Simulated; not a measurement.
```json
{"subject": "Tc of BaSi2 (P-3m1) from its phonons", "lattice_ang": [[4.0299, 0.0, 0.0], [-2.015, 3.49, -0.0], [0.0, 0.0, 5.2285]], "atoms": [["Ba", 1.0, 1.0, 0.0], ["Si", 0.3333, 0.6667, 0.4372], ["Si", 0.6667, 0.3333, 0.5628]], "method": "DFT PBEsol, scalar-relativistic, plane waves, PAW", "program": "unnamed code", "settings_of_one_run": "cutoff 420 eV, 6×6×4 k-mesh, Methfessel-Paxton occupations, smearing width 0.2 eV, 12×12×8 scattering mesh, 3×3×1 q-mesh", "cost": "7 runs, 6.1 min in all on 8 threads of Intel Xeon Platinum 8488C (Sapphire Rapids), shared host (the runs of this entry)", "notes": "The q mesh has one point along an axis, so branches along it are rough. The resistivity is not converged: the component that moves most changes by 36 % between the two finest meshes at 300 K. By the run’s own test λ is not converged in the fine mesh: it moves by 23 % between the two finest. The run’s transport test calls it not converged in the mesh; ρ(300 K) moves by 36 % in the component that moves most. These meshes are coarse. μ* is a typed number, phonons are harmonic, and spin fluctuations are left out; at μ* = 0.13 McMillan’s formula turns 1 % in λ into about 9.1 % in Tc.", "results": {"meshes": "q 3×3×1, k 6×6×4, scattering 12×12×8", "coupling_constant_lambda": "0.370", "log_mean_phonon_energy_omega_log": "19.0 meV", "allen_dynes_tc_at_mu_star_0p1": "0.586 K", "allen_dynes_tc_at_mu_star_0p13": "0.213 K", "anisotropic_eliashberg_tc_at_mu_star_0p1": "0.557 K", "anisotropic_eliashberg_tc_at_mu_star_0p13": "0.215 K"}}
```

[Logs are printed without paths, hosts, clocks, repeated set-up lines and the standing remarks that a program may print on its own settings, such as how far it seeks lower states.]

[Hosts, paths, dates, database ids (printed as entryN), source tags and the programs' standing remarks are cut or masked in the printed files.]
